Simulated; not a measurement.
# Collinear magnetic orders of YTiGe

A self-consistent run ends on one state, which hangs on the start. Several orders of YTiGe are therefore started and their energies compared.

Program: an electronic-structure code. Level of theory: PBEsol; plane-wave spin-polarised DFT, collinear, default PAW files, self-consistent single point. Results are calculated unless marked as measured.

### 1. The starting structure

It takes space group I4/mmm (No. 139, tetragonal). Conventional cell: a = 4.049 Å, b = 4.049 Å, c = 15.258 Å, α = 90.00°, β = 90.00°, γ = 90.00°. Nearest to Y lie 5 Ge at 2.90 to 3.01 Å. Nearest to Ti lie 4 Ti at 2.86 Å and 4 Ge at 2.90 Å. Ge has 4 Ti at 2.90 Å and 5 Y at 2.90 to 3.01 Å nearest. Farther neighbours are not listed.

### 2. Order 1, typed as ferro ++

The density is converged from the given moments; the state reached depends on that start.

All moments start parallel, the simplest order.

File input.yaml:

```yaml
crystal:
  lattice:
    - [-2.0245, 2.0245, 7.629]
    - [2.0245, -2.0245, 7.629]
    - [2.0245, 2.0245, -7.629]
  atoms:
    - { symbol: "Y", position: [0.333, 0.333, 0.0] }
    - { symbol: "Y", position: [0.667, 0.667, 0.0] }
    - { symbol: Ti, position: [0.5, 0.0, 0.5], spin: 1.0 }
    - { symbol: Ti, position: [0.0, 0.5, 0.5], spin: 1.0 }
    - { symbol: Ge, position: [0.136, 0.136, 0.0] }
    - { symbol: Ge, position: [0.864, 0.864, 0.0] }
magnetization:
  spin_polarized: true
kpoints:
  mp_grid: { grid: [16, 16, 16] }
hamiltonian:
  xc: pbesol
scf:
  occupations: { method: fermi_dirac, width: 0.15 }
checkpoint:
  write: ground.run
  compress: false
  write_wavefunctions: false
  write_every: 100000
```

Started as:

```bash
$ dft run input.yaml --threads 4 --pin off --max-ram 8192MiB --backend cpu --events-out ev --progress --plain --runs-dir out
```

Numbers of over 12 decimals in the logs are rounded to 6 here.

The program printed:

```text
basis.fft_grid_basis auto: the FFT boxes are laid along the combinations [[1, 0, 1], [0, 1, 1], [0, 0, 1]] of the cell's own vectors, 4.049, 4.049 and 8.149 Å long. The dense box has 30×30×60 points. Along the cell's own vectors, as sized, it would have 60×60×60, 4.00 times as many. Of the 16 symmetry operations that the crystal satisfies within crystal.symmetry.tolerance (time reversal apart; of a slab, those that k [...]
band count auto-derived: 47 (N_el = 74.0; filled up to band 37; 46 by the electrons, moments and atoms)
Engine: dft, x86_64-unknown-linux-gnu
Pseudopotentials: kind: paw
Pseudopotential: Y, paw, valence charge 11, recommended cutoff 420 eV (normal), Y.paw
Pseudopotential: Ti, paw, valence charge 12, recommended cutoff 420 eV (normal), Ti.paw
Pseudopotential: Ge, paw, valence charge 14, recommended cutoff 420 eV (normal), Ge.paw
Functional definition: PBEsol
  exchange = pbesol_x
  correlation = pbesol_c
Crystal: 6 atoms, lattice volume = 125.073 Å³
Basis set: ecut = 420 eV, 2477 PW (Γ), FFT grids on a1+a3, a2+a3, a3
Bands: 47, of which v1, the nominal top of the filled ones, is band 37 counted from 1 (36 counted from 0)
Symmetry: 16 space group operations
Space group: I4/mmm (ITA 139), of the structure as read, at distance tolerance 5.0e-5 Å
Magnetic group: BNS 139.531 (UNI 1191), of the structure as read, at distance tolerance 5.0e-5 Å
k-points: 349 of 4096
Non-local potential: Y, projectors of the file, l = 0: 3, l = 1: 2, l = 2: 2, l = 3: 1
Non-local potential: Ti, projectors of the file, l = 0: 3, l = 1: 2, l = 2: 3, l = 3: 1
Non-local potential: Ge, projectors of the file, l = 0: 2, l = 1: 2, l = 2: 3, l = 3: 1
PAW form: soft (Blöchl's): semilocal exchange-correlation on the pseudo side does not see the compensation charge
PAW frozen core: Y, regenerated for the run's functional, and the local potential with it (the file was generated under x = pbe(κ = 0.804, μ = 0.219515), c = pbe(β = 0.066725))
PAW frozen core: Ti, regenerated for the run's functional, and the local potential with it (the file was generated under x = pbe(κ = 0.804, μ = 0.219515), c = pbe(β = 0.066725))
PAW frozen core: Ge, regenerated for the run's functional, and the local potential with it (the file was generated under x = pbe(κ = 0.804, μ = 0.219515), c = pbe(β = 0.066725))
PAW one-centre angular grid: Y, 590 points (default); XC on 64 Gauss nodes
PAW one-centre angular grid: Ti, 590 points (default); XC on 64 Gauss nodes
PAW one-centre angular grid: Ge, 590 points (default); XC on 64 Gauss nodes
Initial density: superposition of atomic densities (chi_scale 0.1, normalization cell, long waves kept (reshape's long-wave potential 0.06 eV rms))
Starting moments: Σ|m| = 2 μB on 2 of 6 sites
Initial wavefunctions: pseudopotential atomic-orbital guess
Functional: x = pbesol(κ = 0.804, μ = 0.123457), c = pbesol(β = 0.046)
SCF iter   1: F=—  HF=-21049.902569 eV  |F-HF|=—  |Δ(HF+E_count)|=         —  Δρ=2.97e-2 (↑2.44e-2 ↓2.97e-2)  dr2=7.71e0  dr2_m=5.16e-1  M=0.598 μB ∫|m|=0.663 μB  β_m=0.30  ethr=3.10e-3  ⟨swp⟩=5.8  Hψ=129830  notcnv=0
Mixer restart at iter 1: flushing history
preconditioner: auto → Kerker (q_TF=auto, 2.500 Å⁻¹)  [metal: Δε(μ)=0.000 eV  Ē_g=16.104 eV  σ=0.150 eV  W_gap=0.00  n_scr=34 (ndim 8)  ℏωp=24.4 eV  f_vac=0.000  D(μ)=6.58/eV (n_scr^D=50)]
spin=Collinear: Kerker preconditioning applied to the charge; magnetization (m = ρ↑ − ρ↓) channel mixes plain (no charge-response kernel on spin).
SCF iter   2: F=—  HF=-21049.822986 eV  |F-HF|=—  |Δ(HF+E_count)|=   7.96e-2  Δρ=2.22e-2 (↑1.80e-2 ↓2.22e-2)  dr2=5.86e0  dr2_m=2.59e-1  M=0.603 μB ∫|m|=0.662 μB  β_m=0.65  ethr=3.10e-3  ⟨swp⟩=1.8  Hψ=40459  notcnv=0
SCF iter   3: F=—  HF=-21049.136047 eV  |F-HF|=—  |Δ(HF+E_count)|=   6.87e-1  Δρ=5.34e-3 (↑5.34e-3 ↓5.05e-3)  dr2=1.58e-1  dr2_m=3.82e-4  M=0.483 μB ∫|m|=0.511 μB  β_m=0.58  ethr=3.10e-3  ⟨swp⟩=3.4  Hψ=67560  notcnv=0
SCF iter   4: F=—  HF=-21049.158482 eV  |F-HF|=—  |Δ(HF+E_count)|=   2.24e-2  Δρ=3.44e-3 (↑2.77e-3 ↓3.44e-3)  dr2=7.24e-2  dr2_m=8.08e-4  M=0.453 μB ∫|m|=0.475 μB  β_m=0.73  ethr=2.13e-4  ⟨swp⟩=2.1  Hψ=62501  notcnv=0
SCF iter   5: F=—  HF=-21049.247956 eV  |F-HF|=—  |Δ(HF+E_count)|=   8.95e-2  Δρ=1.10e-3 (↑1.10e-3 ↓9.22e-4)  dr2=8.07e-3  dr2_m=2.91e-5  M=0.459 μB ∫|m|=0.478 μB  β_m=0.80  ethr=9.78e-5  ⟨swp⟩=2.1  Hψ=64196  notcnv=0
SCF iter   6: F=—  HF=-21049.246739 eV  |F-HF|=—  |Δ(HF+E_count)|=   1.22e-3  Δρ=5.54e-4 (↑5.54e-4 ↓2.88e-4)  dr2=1.49e-3  dr2_m=5.89e-5  M=0.446 μB ∫|m|=0.463 μB  β_m=0.85  ethr=1.09e-5  ⟨swp⟩=2.0  Hψ=53906  notcnv=0
SCF iter   7: F=—  HF=-21049.246411 eV  |F-HF|=—  |Δ(HF+E_count)|=   3.29e-4  Δρ=4.12e-4 (↑1.15e-4 ↓4.12e-4)  dr2=5.53e-4  dr2_m=5.12e-5  M=0.426 μB ∫|m|=0.442 μB  β_m=0.93  ethr=2.01e-6  ⟨swp⟩=2.0  Hψ=41796  notcnv=0
SCF iter   8: F=—  HF=-21049.246574 eV  |F-HF|=—  |Δ(HF+E_count)|=   1.63e-4  Δρ=2.49e-4 (↑2.49e-4 ↓1.55e-4)  dr2=6.90e-5  dr2_m=4.47e-5  M=0.409 μB ∫|m|=0.425 μB  β_m=0.96  ethr=7.48e-7  ⟨swp⟩=2.0  Hψ=41132  notcnv=0
SCF iter   9: F=—  HF=-21049.246605 eV  |F-HF|=—  |Δ(HF+E_count)|=   3.16e-5  Δρ=2.55e-4 (↑2.55e-4 ↓1.69e-4)  dr2=5.91e-5  dr2_m=5.02e-5  M=0.388 μB ∫|m|=0.403 μB  β_m=0.85  ethr=9.32e-8  ⟨swp⟩=2.0  Hψ=39485  notcnv=0
SCF iter  10: F=-21049.246666 eV  HF=-21049.246693 eV  |F-HF|=2.71e-5  |Δ(HF+E_count)|=   8.76e-5  Δρ=1.50e-4 (↑1.50e-4 ↓1.11e-4)  dr2=3.05e-5  dr2_m=1.84e-5  M=0.308 μB ∫|m|=0.320 μB  β_m=0.73  ethr=7.99e-8  ⟨swp⟩=2.1  Hψ=61148  notcnv=0
SCF iter  11: F=-21049.246745 eV  HF=-21049.246763 eV  |F-HF|=1.83e-5  |Δ(HF+E_count)|=   7.05e-5  Δρ=1.15e-4 (↑1.15e-4 ↓6.40e-5)  dr2=2.61e-5  dr2_m=8.58e-6  M=0.221 μB ∫|m|=0.229 μB  β_m=0.97  ethr=4.13e-8  ⟨swp⟩=2.6  Hψ=62554  notcnv=0
SCF iter  12: F=-21049.246821 eV  HF=-21049.246827 eV  |F-HF|=6.10e-6  |Δ(HF+E_count)|=   6.35e-5  Δρ=4.95e-5 (↑4.95e-5 ↓2.84e-5)  dr2=7.99e-6  dr2_m=1.46e-6  M=0.094 μB ∫|m|=0.098 μB  β_m=0.99  ethr=3.52e-8  ⟨swp⟩=3.0  Hψ=68090  notcnv=0
SCF iter  13: F=-21049.246839 eV  HF=-21049.246840 eV  |F-HF|=9.29e-7  |Δ(HF+E_count)|=   1.32e-5  Δρ=1.07e-5 (↑1.07e-5 ↓9.30e-6)  dr2=1.08e-6  dr2_m=2.34e-8  M=0.014 μB ∫|m|=0.014 μB  β_m=0.99  ethr=1.08e-8  ⟨swp⟩=3.1  Hψ=69121  notcnv=0
SCF iter  14: F=-21049.246840 eV  HF=-21049.246840 eV  |F-HF|=4.30e-8  |Δ(HF+E_count)|=   1.61e-7  Δρ=3.04e-6 (↑2.41e-6 ↓3.04e-6)  dr2=5.26e-8  dr2_m=1.73e-9  M=0.003 μB ∫|m|=0.003 μB  β_m=0.99  ethr=1.46e-9  ⟨swp⟩=2.1  Hψ=61567  notcnv=0
SCF iter  15: F=-21049.246840 eV  HF=-21049.246840 eV  |F-HF|=9.13e-10  |Δ(HF+E_count)|=   1.03e-8  Δρ=7.76e-7 (↑7.67e-7 ↓7.76e-7)  dr2=1.89e-9  dr2_m=2.50e-10  M=0.001 μB ∫|m|=0.001 μB  β_m=0.98  ethr=7.11e-11  ⟨swp⟩=2.1  Hψ=60099  notcnv=0
SCF iter  16: F=-21049.246840 eV  HF=-21049.246840 eV  |F-HF|=4.56e-9  |Δ(HF+E_count)|=   1.72e-9  Δρ=6.94e-7 (↑6.80e-7 ↓6.94e-7)  dr2=4.55e-9  dr2_m=4.16e-11  M=0.000 μB ∫|m|=0.000 μB  ethr=2.56e-12  ⟨swp⟩=1.0  Hψ=97082  notcnv=0
SCF 1 converged in 16 iterations: F = -21049.246840 eV  dr2 = 4.55e-9
  greatest PAW one-centre occupation: 0.999 electrons in one spin orbital (limit 2), on the Ti atom at site 3 (counted from 0), in its partial waves of l = 0
at 1 of the mixer's solves, the last at iteration 9, it left a direction of its history that read negative out of its fit and stepped the other way along it
WARN: the starting moments were not kept: the SCF closed with an absolute magnetisation of 3.6e-4 μB, where they sum to 2 μB in size (2 sites). That is at most 0.1 of that sum. Measured as dr2_m measures the in/out step, that magnetisation stands 1.3e-8 eV from none, at or under the dr2_threshold of 1.0e-7 eV: it is no larger than a step whose dr2_m would equal this threshold. The system may hold no moment; this SCF  [...]
SCF converged after 16 iterations
Magnetization: 0.0004 μB (37.0002 up, 36.9998 down)
Absolute magnetization: 0.0004 μB (∫|ρ↑−ρ↓|, with the PAW one-centre terms)
Spin contamination: 0.0000 ħ² per cell (⟨S²⟩ above its minimum at these occupations)
Per-site moments (μB) at R_I (Å): [(1.536951572521153e-5, 1.197027), (1.5369515725070083e-5, 1.197027), (0.000106633, 1.181019), (0.000106633, 1.181019), (-3.1521426973055583e-6, 1.195865), (-3.152142697178267e-6, 1.195865)]
Free energy (F): -21049.246840 eV
Harris-Foulkes:  -21049.246840 eV  (|F-HF|=4.56e-9)
Internal energy: -21048.677649 eV  (E = F + TS)
E sigma→0 (E₀):  -21048.962245 eV
Entropy (-TS):   -0.569191 eV (-94.865 meV/atom)
Fermi energy:    11.705039 eV
--- Per-component energies (eV) ---
  E_band       = -720.737253
  E_kinetic    = 1382.185782
  E_local      = -7605.385982  (includes V_loc(G=0)·N_el)
  E_nonlocal   = 962.858099
  E_hartree    = 3195.089853
  E_xc         = -689.858382
  E_vxc        = -772.912840  (∫ρ·V_xc dr)
  E_paw        = -11550.549628  (= ΣΔE_a)
  E_vpaw       = -1077.665487  (= ΣTr[D̂ρ^β])
  E_aug_tail   = 0.000789  (compensation charges beyond the density's cutoff)
  E_ewald      = -6745.430367
  E_core_change = 2.412187  (= ΣΔE_core)
  E_smearing   = -0.569191  (= −TS)
  E_closure    = 0.000000  (closes the sum)
  Σ components = -21049.246840   (vs F -21049.246840, Δ=0.00e0)
```

The job ended after 66 s (4 threads of Intel Xeon 6975P-C (Granite Rapids), shared host; peak memory 2.5 GiB; 4 min of CPU time).

Site moment by atom:

| atom | site moment (μB) |
| --- | --- |
| Y1 | 0.0000 |
| Y2 | 0.0000 |
| Ti3 | 0.0001 |
| Ti4 | 0.0001 |
| Ge5 | 0.0000 |
| Ge6 | 0.0000 |

The run ends non-magnetic by the rule used here (no moment over 0.15 μB; the largest is 0.000).

(Continued in part 2 of 2.)

[Logs and program files are shortened in this print: banners, set-up blocks, solver, clock and traceback lines can be left out without a mark of their own.]

[Logs are printed without paths, hosts, clocks, repeated set-up lines and the standing remarks that a program may print on its own settings, such as how far it seeks lower states.]

[Hosts, paths, dates, database ids (printed as entryN), source tags and the programs' standing remarks are cut or masked in the printed files.]

[Where a cell is said to come from a database of computed structures, the database is the Materials Project.]
